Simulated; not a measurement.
**Collinear magnetic orders of EuAl4Si2Rh**

Aim: find out whether EuAl4Si2Rh carries moments, and which collinear order costs least.

Calculated with an electronic-structure code; PBEsol with U = 6 eV on Eu f; plane-wave spin-polarised DFT, collinear, default PAW files, self-consistent single point.

## 1. The structure

The structure is tetragonal, space group P4/mmm (No. 123). The conventional cell has a = 4.176 Å, b = 4.176 Å, c = 8.289 Å, α = 90.00°, β = 90.00°, γ = 90.00°. Eu has 8 Si at 3.18 Å and 8 Al at 3.45 Å nearest. Nearest to Al lie 2 Rh at 2.51 Å and 2 Si at 2.61 Å and 5 Al at 2.79 to 2.95 Å and 2 Eu at 3.45 Å. Nearest to Si lie 1 Si at 2.36 Å and 4 Al at 2.61 Å and 4 Eu at 3.18 Å. Nearest to Rh lie 8 Al at 2.51 Å. Farther neighbours are not listed.

## 2. Start 1: ferro +

The first start has every moment pointing the same way.

input.yaml

```yaml
crystal:
  lattice:
    - [4.176, 0.0, 0.0]
    - [0.0, 4.176, 0.0]
    - [0.0, 0.0, 8.289]
  atoms:
    - { symbol: Eu, position: [0.0, 0.0, 0.5], spin: 7.0 }
    - { symbol: Al, position: [0.0, 0.5, 0.168] }
    - { symbol: Al, position: [0.5, 0.0, 0.168] }
    - { symbol: Al, position: [0.0, 0.5, 0.832] }
    - { symbol: Al, position: [0.5, 0.0, 0.832] }
    - { symbol: Si, position: [0.5, 0.5, 0.3574] }
    - { symbol: Si, position: [0.5, 0.5, 0.6426] }
    - { symbol: Rh, position: [0.0, 0.0, 0.0] }
magnetization:
  spin_polarized: true
kpoints:
  mp_grid: { grid: [8, 8, 4] }
hamiltonian:
  xc: pbesol
  hubbard:
    sites: [{ species: Eu, l: f, u_eff: 6.0 }]
    projectors: ortho-atomic
scf:
  occupations: { method: fermi_dirac, width: 0.05 }
  lower_state_search: "off"
checkpoint:
  write: ground.run
  compress: false
  write_wavefunctions: false
  write_every: 100000
```

The run is started by

```
dft run input.yaml --threads 8 --pin off --max-ram 15360MiB --backend cpu --events-out ev --progress --plain --runs-dir out
```

Numbers of over 12 decimals in the logs are rounded to 6 here.

What it wrote:

```text
Engine: dft, x86_64-unknown-linux-gnu
Pseudopotentials: kind: paw
Pseudopotential: Eu, paw, valence charge 17, recommended cutoff 420 eV (normal), Eu.paw
Pseudopotential: Al, paw, valence charge 3, recommended cutoff 420 eV (normal), Al.paw
Pseudopotential: Si, paw, valence charge 4, recommended cutoff 420 eV (normal), Si.paw
Pseudopotential: Rh, paw, valence charge 17, recommended cutoff 420 eV (normal), Rh.paw
Functional definition: PBEsol
  exchange = pbesol_x
  correlation = pbesol_c
Crystal: 8 atoms, lattice volume = 144.552 Å³
Basis set: ecut = 420 eV, 2779 PW (Γ)
Bands: 39, of which v1, the nominal top of the filled ones, is band 27 counted from 1 (26 counted from 0)
Symmetry: 16 space group operations
Space group: P4/mmm (ITA 123), of the structure as read, at distance tolerance 5.2e-5 Å
Magnetic group: BNS 123.339 (UNI 999), of the structure as read, at distance tolerance 5.2e-5 Å
k-points: 45 of 256
Non-local potential: Eu, projectors of the file, l = 0: 3, l = 1: 2, l = 2: 2, l = 3: 3
Non-local potential: Al, projectors of the file, l = 0: 2, l = 1: 2, l = 2: 1
Non-local potential: Si, projectors of the file, l = 0: 2, l = 1: 2, l = 2: 2
Non-local potential: Rh, projectors of the file, l = 0: 3, l = 1: 2, l = 2: 2, l = 3: 1
PAW form: soft (Blöchl's): semilocal exchange-correlation on the pseudo side does not see the compensation charge
PAW frozen core: Eu, regenerated for the run's functional, and the local potential with it (the file was generated under x = pbe(κ = 0.804, μ = 0.219515), c = pbe(β = 0.066725))
PAW frozen core: Al, regenerated for the run's functional, and the local potential with it (the file was generated under x = pbe(κ = 0.804, μ = 0.219515), c = pbe(β = 0.066725))
PAW frozen core: Si, regenerated for the run's functional, and the local potential with it (the file was generated under x = pbe(κ = 0.804, μ = 0.219515), c = pbe(β = 0.066725))
PAW frozen core: Rh, regenerated for the run's functional, and the local potential with it (the file was generated under x = pbe(κ = 0.804, μ = 0.219515), c = pbe(β = 0.066725))
PAW one-centre angular grid: Eu, 590 points (default); XC on 64 Gauss nodes
PAW one-centre angular grid: Al, 110 points (default); XC on 64 Gauss nodes
PAW one-centre angular grid: Si, 110 points (default); XC on 64 Gauss nodes
PAW one-centre angular grid: Rh, 590 points (default); XC on 64 Gauss nodes
Initial density: superposition of atomic densities (chi_scale 0.1, normalization cell, long waves kept (reshape's long-wave potential 0.42 eV rms))
Starting moments: Σ|m| = 7 μB on 1 of 8 sites
Initial wavefunctions: pseudopotential atomic-orbital guess
Functional: x = pbesol(κ = 0.804, μ = 0.123457), c = pbesol(β = 0.046)
SCF iter   1: F=—  HF=-18353.092969 eV  |F-HF|=—  |Δ(HF+E_count)|=         —  Δρ=1.87e-1 (↑1.87e-1 ↓1.39e-1)  dr2=7.31e1  dr2_m=3.00e1  M=7.616 μB ∫|m|=7.943 μB  β_m=1.00  ethr=3.10e-3  ⟨swp⟩=7.7  Hψ=15842  notcnv=0
preconditioner: auto → Kerker (q_TF=auto, 2.315 Å⁻¹)  [metal: Δε(μ)=0.008 eV  Ē_g=6.545 eV  σ=0.050 eV  W_gap=0.04  n_scr=38 (ndim 8)  ℏωp=19.0 eV  f_vac=0.000  D(μ)=4.53/eV (n_scr^D=38)]
spin=Collinear: Kerker preconditioning applied to the charge; magnetization (m = ρ↑ − ρ↓) channel mixes plain (no charge-response kernel on spin).
SCF iter   2: F=—  HF=-18341.321650 eV  |F-HF|=—  |Δ(HF+E_count)|=    1.18e1  Δρ=3.68e-2 (↑3.68e-2 ↓1.96e-2)  dr2=6.70e0  dr2_m=6.87e-1  M=7.073 μB ∫|m|=7.436 μB  β_m=1.00  ethr=3.10e-3  ⟨swp⟩=4.1  Hψ=9803  notcnv=0  defer=328
SCF iter   3: F=—  HF=-18344.526564 eV  |F-HF|=—  |Δ(HF+E_count)|=    3.20e0  Δρ=1.76e-2 (↑1.76e-2 ↓1.13e-2)  dr2=4.03e0  dr2_m=4.35e-2  M=7.019 μB ∫|m|=7.299 μB  β_m=1.00  ethr=3.10e-3  ⟨swp⟩=3.1  Hψ=6109  notcnv=0  defer=301
SCF iter   4: F=—  HF=-18345.412550 eV  |F-HF|=—  |Δ(HF+E_count)|=   8.86e-1  Δρ=1.92e-2 (↑1.92e-2 ↓3.41e-3)  dr2=4.88e-1  dr2_m=1.10e-1  M=6.968 μB ∫|m|=7.140 μB  β_m=0.30  ethr=3.10e-3  ⟨swp⟩=4.7  Hψ=7861  notcnv=0  defer=313
SCF iter   5: F=—  HF=-18347.435549 eV  |F-HF|=—  |Δ(HF+E_count)|=    2.02e0  Δρ=3.78e-3 (↑3.24e-3 ↓3.78e-3)  dr2=2.30e-1  dr2_m=3.71e-3  M=7.014 μB ∫|m|=7.210 μB  β_m=1.00  ethr=9.03e-4  ⟨swp⟩=3.2  Hψ=6811  notcnv=0  defer=311
SCF iter   6: F=—  HF=-18348.101249 eV  |F-HF|=—  |Δ(HF+E_count)|=   6.66e-1  Δρ=3.42e-3 (↑3.42e-3 ↓1.89e-3)  dr2=2.85e-2  dr2_m=4.40e-3  M=7.006 μB ∫|m|=7.182 μB  β_m=0.30  ethr=4.26e-4  ⟨swp⟩=3.4  Hψ=7156  notcnv=0  defer=313
SCF iter   7: F=—  HF=-18348.466571 eV  |F-HF|=—  |Δ(HF+E_count)|=   3.65e-1  Δρ=1.72e-3 (↑1.17e-3 ↓1.72e-3)  dr2=6.45e-3  dr2_m=8.28e-4  M=7.006 μB ∫|m|=7.183 μB  β_m=1.00  ethr=5.28e-5  ⟨swp⟩=2.1  Hψ=6403  notcnv=0  defer=313
SCF iter   8: F=—  HF=-18348.604577 eV  |F-HF|=—  |Δ(HF+E_count)|=   1.38e-1  Δρ=6.97e-4 (↑4.83e-4 ↓6.97e-4)  dr2=1.54e-3  dr2_m=1.89e-4  M=7.005 μB ∫|m|=7.180 μB  β_m=1.00  ethr=1.19e-5  ⟨swp⟩=2.0  Hψ=5988  notcnv=0  defer=313
SCF iter   9: F=—  HF=-18348.663352 eV  |F-HF|=—  |Δ(HF+E_count)|=   5.88e-2  Δρ=1.27e-3 (↑1.27e-3 ↓1.93e-4)  dr2=1.62e-3  dr2_m=6.43e-4  M=7.003 μB ∫|m|=7.178 μB  β_m=0.30  ethr=2.86e-6  ⟨swp⟩=2.0  Hψ=6312  notcnv=0  defer=313
SCF iter  10: F=—  HF=-18348.689076 eV  |F-HF|=—  |Δ(HF+E_count)|=   2.57e-2  Δρ=2.66e-4 (↑2.27e-4 ↓2.66e-4)  dr2=1.95e-4  dr2_m=3.64e-5  M=7.007 μB ∫|m|=7.183 μB  β_m=0.30  ethr=2.86e-6  ⟨swp⟩=2.0  Hψ=5669  notcnv=0  defer=313
Mixer restart at iter 10: flushing history
spin-set hold released at iteration 10 (settled: charge residual and site-moment steps within their bounds): the magnetisation degrees of freedom join the quasi-Newton model from the next iteration; the mixer history was flushed
SCF iter  11: F=—  HF=-18348.702987 eV  |F-HF|=—  |Δ(HF+E_count)|=   1.39e-2  Δρ=2.97e-4 (↑2.17e-4 ↓2.97e-4)  dr2=2.45e-4  dr2_m=3.71e-5  M=7.007 μB ∫|m|=7.183 μB  β_m=0.65  ethr=3.61e-7  ⟨swp⟩=2.1  Hψ=5384  notcnv=0  defer=312
SCF iter  12: F=—  HF=-18348.717274 eV  |F-HF|=—  |Δ(HF+E_count)|=   1.43e-2  Δρ=7.73e-4 (↑7.73e-4 ↓1.12e-4)  dr2=5.13e-4  dr2_m=2.59e-4  M=7.004 μB ∫|m|=7.179 μB  β_m=0.52  ethr=3.61e-7  ⟨swp⟩=2.5  Hψ=5755  notcnv=0  defer=312
SCF iter  13: F=—  HF=-18348.717085 eV  |F-HF|=—  |Δ(HF+E_count)|=   1.89e-4  Δρ=1.91e-4 (↑1.91e-4 ↓1.13e-4)  dr2=6.18e-6  dr2_m=3.03e-5  M=7.006 μB ∫|m|=7.181 μB  β_m=0.76  ethr=3.61e-7  ⟨swp⟩=2.0  Hψ=4825  notcnv=0  defer=312
SCF iter  14: F=—  HF=-18348.717108 eV  |F-HF|=—  |Δ(HF+E_count)|=   2.24e-5  Δρ=8.03e-5 (↑8.03e-5 ↓1.87e-5)  dr2=5.79e-6  dr2_m=3.01e-6  M=7.006 μB ∫|m|=7.181 μB  β_m=0.88  ethr=1.14e-8  ⟨swp⟩=2.0  Hψ=5369  notcnv=0  defer=312
SCF iter  15: F=—  HF=-18348.717107 eV  |F-HF|=—  |Δ(HF+E_count)|=   3.85e-7  Δρ=1.68e-5 (↑1.66e-5 ↓1.68e-5)  dr2=2.46e-6  dr2_m=8.37e-10  M=7.006 μB ∫|m|=7.181 μB  β_m=0.66  ethr=1.07e-8  ⟨swp⟩=2.0  Hψ=4766  notcnv=0  defer=312
iter 16 met the thresholds in force, and the SCF goes on: an eigenvalue changes by 0.52 meV, over its tolerance of 0.50 meV (output.eigenvalues, Limitations)
SCF iter  16: F=-18348.717107 eV  HF=-18348.717107 eV  |F-HF|=3.39e-9  |Δ(HF+E_count)|=   3.17e-7  Δρ=2.85e-6 (↑2.85e-6 ↓2.74e-6)  dr2=3.55e-8  dr2_m=5.86e-9  M=7.006 μB ∫|m|=7.181 μB  β_m=0.78  ethr=1.85e-10  ⟨swp⟩=14.1  Hψ=18954  notcnv=0
SCF iter  17: F=-18348.717107 eV  HF=-18348.717107 eV  |F-HF|=3.55e-9  |Δ(HF+E_count)|=   1.49e-8  Δρ=9.71e-7 (↑9.71e-7 ↓9.66e-7)  dr2=1.10e-8  dr2_m=1.69e-10  M=7.006 μB ∫|m|=7.181 μB  ethr=6.58e-11  ⟨swp⟩=1.1  Hψ=8721  notcnv=0
SCF 1 converged in 17 iterations: F = -18348.717107 eV  dr2 = 1.10e-8
  greatest PAW one-centre occupation: 1.000 electrons in one spin orbital (limit 2), on the Rh atom at site 7 (counted from 0), in its partial waves of l = 0
SCF converged after 17 iterations
an eigenvalue changed by more than its tolerance at an iteration that met the thresholds in force, so the SCF went on 1 time: the last check found none over its tolerance
Magnetization: 7.0057 μB (30.5028 up, 23.4972 down)
Absolute magnetization: 7.1815 μB (∫|ρ↑−ρ↓|, with the PAW one-centre terms)
Spin contamination: 0.0615 ħ² per cell (⟨S²⟩ above its minimum at these occupations)
Per-site moments (μB) at R_I (Å): [(6.882268, 1.312025), (-0.00432703, 1.035280), (-0.00432703, 1.035280), (-0.00432703, 1.035280), (-0.00432703, 1.035280), (-0.012844, 0.975159), (-0.012844, 0.975159), (-0.00176937, 1.035280)]
Free energy (F): -18348.717107 eV
Harris-Foulkes:  -18348.717107 eV  (|F-HF|=3.55e-9)
Internal energy: -18348.701743 eV  (E = F + TS)
E sigma→0 (E₀):  -18348.709425 eV
Entropy (-TS):   -0.015364 eV (-1.921 meV/atom)
Fermi energy:    10.302697 eV
--- Per-component energies (eV) ---
  E_band       = -213.269163
  E_kinetic    = 1103.951360
  E_local      = -5250.465366  (includes V_loc(G=0)·N_el)
  E_nonlocal   = 928.344146
  E_hartree    = 2119.120233
  E_xc         = -666.683275
  E_vxc        = -694.958214  (∫ρ·V_xc dr)
  E_hubbard    = 0.294429  (on-site DFT+U / exact-exchange correction)
  E_vhub       = -20.189560  (the Hubbard potential's part of the band-sum identity)
  E_paw        = -12630.377898  (= ΣΔE_a)
  E_vpaw       = -518.191295  (= ΣTr[D̂ρ^β])
  E_aug_tail   = 0.000840  (compensation charges beyond the density's cutoff)
  E_ewald      = -3953.888920
  E_core_change = 1.002708  (= ΣΔE_core)
  E_smearing   = -0.015364  (= −TS)
  E_closure    = 0.000000  (closes the sum)
  Σ components = -18348.717107   (vs F -18348.717107, Δ=0.00e0)
Occupation matrices written to <dir>
```

Wall time 12 s (8 threads of Intel Xeon at 2.70GHz, shared host); peak memory 1 GiB; 75 s of CPU time.

The column dr2 measures how far the density is from self-consistency, as an energy; F and HF (Harris–Foulkes) agree once it is small.

Site moment by atom:

```
atom  site moment (μB)
 Eu1              6.88
 Al2              0.00
 Al3              0.00
 Al4              0.00
 Al5              0.00
 Si6             -0.01
 Si7             -0.01
 Rh8              0.00
```

The run ends ferromagnetic, with moments up to 6.88 μB.

## 3. Run 2 (antiferro q=(1/2,1/2,0) +−)

Wavevectors q are in fractions of the reciprocal vectors of the first cell as typed.

Now an order with opposed moments, at the same cutoff and smearing.

The cell is doubled to 16 atoms to hold this order.

input.yaml, the sections that differ from step 2:

```yaml
crystal:
  lattice:
    - [8.352, 0.0, 0.0]
    - [4.176, 4.176, 0.0]
    - [0.0, 0.0, 8.289]
  atoms:
    - { symbol: Eu, position: [0.0, 0.0, 0.5], spin: 7.0 }
    - { symbol: Eu, position: [0.5, 0.0, 0.5], spin: -7.0 }
    - { symbol: Al, position: [0.75, 0.5, 0.168] }
    - { symbol: Al, position: [0.25, 0.5, 0.168] }
    - { symbol: Al, position: [0.25, 0.0, 0.168] }
    - { symbol: Al, position: [0.75, 0.0, 0.168] }
    - { symbol: Al, position: [0.75, 0.5, 0.832] }
    - { symbol: Al, position: [0.25, 0.5, 0.832] }
    - { symbol: Al, position: [0.25, 0.0, 0.832] }
    - { symbol: Al, position: [0.75, 0.0, 0.832] }
    - { symbol: Si, position: [0.0, 0.5, 0.3574] }
    - { symbol: Si, position: [0.5, 0.5, 0.3574] }
    - { symbol: Si, position: [0.0, 0.5, 0.6426] }
    - { symbol: Si, position: [0.5, 0.5, 0.6426] }
    - { symbol: Rh, position: [0.0, 0.0, 0.0] }
    - { symbol: Rh, position: [0.5, 0.0, 0.0] }
kpoints:
  mp_grid: { grid: [4, 8, 4] }
# magnetization, hamiltonian, scf, checkpoint: as in step 2
```

What it wrote:

```text
[...]
Crystal: 16 atoms, lattice volume = 289.103 Å³
Basis set: ecut = 420 eV, 5551 PW (Γ)
Bands: 77, of which v1, the nominal top of the filled ones, is band 54 counted from 1 (53 counted from 0)
Symmetry: 16 space group operations
[...]
k-points: 27 of 128
[...]
Starting moments: Σ|m| = 14 μB on 2 of 16 sites
Starting magnetic order: antiferromagnet; a translation exchanges its spin sublattices: spin-degenerate at every k-point
[...]
SCF iter   1: F=—  HF=-36706.314964 eV  |F-HF|=—  |Δ(HF+E_count)|=         —  Δρ=1.65e-1 (↑1.65e-1 ↓1.65e-1)  dr2=1.49e2  dr2_m=6.00e1  M=0.000 μB ∫|m|=15.744 μB  β_m=1.00  ethr=3.10e-3  ⟨swp⟩=6.3  Hψ=8946  notcnv=0  defer=42
[...]
SCF iter  17: F=-36697.432161 eV  HF=-36697.432161 eV  |F-HF|=7.67e-9  |Δ(HF+E_count)|=   1.78e-8  Δρ=7.60e-7 (↑7.60e-7 ↓7.60e-7)  dr2=1.17e-8  dr2_m=2.31e-10  M=0.000 μB ∫|m|=14.323 μB  ethr=9.26e-11  ⟨swp⟩=19.8  Hψ=13484  notcnv=0
SCF 1 converged in 17 iterations: F = -36697.432161 eV  dr2 = 1.17e-8
[...]
SCF converged after 17 iterations
Magnetization: 0.0000 μB (54.0000 up, 54.0000 down)
Absolute magnetization: 14.3239 μB (∫|ρ↑−ρ↓|, with the PAW one-centre terms)
[...]
Per-site moments (μB) at R_I (Å): [(6.882889, 1.312025), (-6.882889, 1.312025), (2.570947417878569e-16, 1.035280), (5.276119756885296e-17, 1.035280), (2.1925148975697724e-16, 1.035280), (6.18424859774572e-17, 1.035280), (-1.196980400332013e-17, 1.035280), (2.243200244193295e-16, 1.035280), (1.9143678314573486e-16, 1.035280), (-5.1807185725692165e-17, 1.035280), (-9.272566219106438e-17, 0.975159), (-9.622355554468452e-17, 0.975159), (-2.492173283272597e-16, 0.975159), (2.1098021135125384e-16, 0.975159), (-0.00907477, 1.035280), (0.00907477, 1.035280)]
Free energy (F): -36697.432161 eV
[...]
Internal energy: -36697.401574 eV  (E = F + TS)
E sigma→0 (E₀):  -36697.416868 eV
Entropy (-TS):   -0.030587 eV (-1.912 meV/atom)
Fermi energy:    10.306060 eV
[...]
Occupation matrices written to <dir>
```

The job ended after 15 s (8 threads; peak memory 2.1 GiB; 1.7 min of CPU time).

Site moment by atom:

```
atom  site moment (μB)
 Eu1              6.88
 Eu2             -6.88
 Al3              0.00
 Al4              0.00
 Al5              0.00
 Al6              0.00
 Al7              0.00
 Al8              0.00
 Al9              0.00
Al10              0.00
Si11              0.00
Si12              0.00
Si13              0.00
Si14              0.00
Rh15             -0.01
Rh16              0.01
```

The run ends antiferromagnetic, with moments up to 6.88 μB, 0.128 meV an atom above the first run in free energy.

## 4. Start 3: antiferro q=(0,1/2,0) +−

A self-consistent run from these starting moments shows which magnetic state they lead to.

The cell is doubled to 16 atoms to hold this order.

This run holds the same structure in another cell (a 8.352 → 4.176 Å, b 5.906 → 8.352 Å, γ 45.0 → 90.0°).

input.yaml, the sections that differ from step 3:

```yaml
crystal:
  lattice:
    - [4.176, 0.0, 0.0]
    - [0.0, 8.352, 0.0]
    - [0.0, 0.0, 8.289]
  atoms:
    - { symbol: Eu, position: [0.0, 0.0, 0.5], spin: 7.0 }
    - { symbol: Eu, position: [0.0, 0.5, 0.5], spin: -7.0 }
    - { symbol: Al, position: [0.0, 0.25, 0.168] }
    - { symbol: Al, position: [0.0, 0.75, 0.168] }
    - { symbol: Al, position: [0.5, 0.0, 0.168] }
    - { symbol: Al, position: [0.5, 0.5, 0.168] }
    - { symbol: Al, position: [0.0, 0.25, 0.832] }
    - { symbol: Al, position: [0.0, 0.75, 0.832] }
    - { symbol: Al, position: [0.5, 0.0, 0.832] }
    - { symbol: Al, position: [0.5, 0.5, 0.832] }
    - { symbol: Si, position: [0.5, 0.25, 0.3574] }
    - { symbol: Si, position: [0.5, 0.75, 0.3574] }
    - { symbol: Si, position: [0.5, 0.25, 0.6426] }
    - { symbol: Si, position: [0.5, 0.75, 0.6426] }
    - { symbol: Rh, position: [0.0, 0.0, 0.0] }
    - { symbol: Rh, position: [0.0, 0.5, 0.0] }
kpoints:
  mp_grid: { grid: [8, 4, 4] }
# magnetization, hamiltonian, scf, checkpoint: as in step 3
```

What it wrote:

```text
[...]
Crystal: 16 atoms, lattice volume = 289.103 Å³
Basis set: ecut = 420 eV, 5621 PW (Γ)
Bands: 77, of which v1, the nominal top of the filled ones, is band 54 counted from 1 (53 counted from 0)
Symmetry: 8 space group operations
[...]
k-points: 45 of 128
[...]
Starting moments: Σ|m| = 14 μB on 2 of 16 sites
[...]
Free energy (F): -36697.436920 eV
[...]
Internal energy: -36697.406249 eV  (E = F + TS)
E sigma→0 (E₀):  -36697.421584 eV
Entropy (-TS):   -0.030671 eV (-1.917 meV/atom)
Fermi energy:    10.298190 eV
[...]
Occupation matrices written to <dir>
[key lines of the parts left out:]
SCF converged after 16 iterations
Magnetization: 0.0000 μB (54.0000 up, 54.0000 down)
```

It took 25 s on 8 threads; peak memory 2.6 GiB.

Site moment by atom:

```
atom  site moment (μB)
 Eu1              6.89
 Eu2             -6.89
 Al3              0.00
 Al4              0.00
 Al5              0.00
 Al6              0.00
 Al7              0.00
 Al8              0.00
 Al9              0.00
Al10              0.00
Si11              0.00
Si12              0.00
Si13              0.00
Si14              0.00
Rh15              0.01
Rh16             -0.01
```

The run ends antiferromagnetic, with moments up to 6.89 μB, 0.169 meV an atom below the first run in free energy.

## 5. Ranking

Lowest of the starts tried; no proof of the ground state. Ranking, by row:

```
               typed order        final state  order kept  energy over the lowest (meV an atom)  energy (meV a magnetic atom)  largest moment (μB)  net moment (μB a cell)  atoms
  antiferro q=(0,1/2,0) +-  antiferromagnetic         yes                                     0                             0                6.885                       0     16
                   ferro +      ferromagnetic         yes                                 0.169                         1.353                6.882                   7.006      8
antiferro q=(1/2,1/2,0) +-  antiferromagnetic         yes                                 0.297                         2.379                6.883                       0     16
```

## 6. Do the couplings give these energies?

Couplings from a run on the lowest state (constrained moments), the nearest shells, then any above a tenth of the largest J:

```
 pair  distance (Å)  mean J (meV)  range within the shell (meV)
Eu–Eu          4.18         0.287                          0.16
Eu–Eu          5.91        -0.186                             0
Eu–Eu          8.29        0.0950                             0
Eu–Eu          8.35        0.0450                             0
Eu–Eu          9.28       0.00181                             0
Eu–Eu          9.34       -0.0679                             0
Eu–Eu         10.18       -0.0132                             0
```

With E = −Σ J e·e over ordered pairs, summed pair by pair out to 11.77 Å, the orders cost (meV a magnetic atom):

```
               typed order  self-consistent  from the couplings
  antiferro q=(0,1/2,0) +-              0.0                 0.0
                   ferro +              1.4                 1.4
antiferro q=(1/2,1/2,0) +-              2.4                 2.6
```

## 7. What came out

```yaml
lowest_state_found: antiferromagnetic (typed antiferro q=(0,1/2,0) +−)
largest_site_moment_in_that_state: 6.89 μB
net_moment_a_cell_in_that_state: 0 μB
next_state: ferromagnetic, 1.35 meV a magnetic atom higher
```

What this shows: Of the runs that finished, the antiferromagnetic state from the start «antiferro q=(0,1/2,0) +−» lies lowest, with moments up to 6.89 μB, 1.4 meV a magnetic atom below the next, a ferromagnetic state. The two lowest states lie so close that the mesh, the functional or spin–orbit coupling could swap them. The moments on Eu change by no more than 1 % between the orders, so they keep their size. The couplings rank the orders as the self-consistent runs do; the largest miss is 0.254 meV, on an order at 2.38 meV.

Caveats: Only free energies at a smearing of 0.05 eV are compared; with states at the Fermi level the differences shift at zero width. Only 3 distinct collinear end states were compared; further patterns, canted and longer-period orders are not in the ranking. The cell is a database entry; whether it is the phase that this substance takes at low temperature was not checked, so the results belong to this structure alone. The program's own search for lower states was off in the run that this rests on. The 4f shell is half filled, so it carries no orbital moment to first order.

[Logs and program files are shortened in this print: banners, set-up blocks, solver, clock and traceback lines can be left out without a mark of their own.]

[Logs are printed without paths, hosts, clocks, repeated set-up lines and the standing remarks that a program may print on its own settings, such as how far it seeks lower states.]

[Hosts, paths, dates, database ids (printed as entryN), source tags and the programs' standing remarks are cut or masked in the printed files.]

[Where a cell is said to come from a database of computed structures, the database is the Materials Project.]
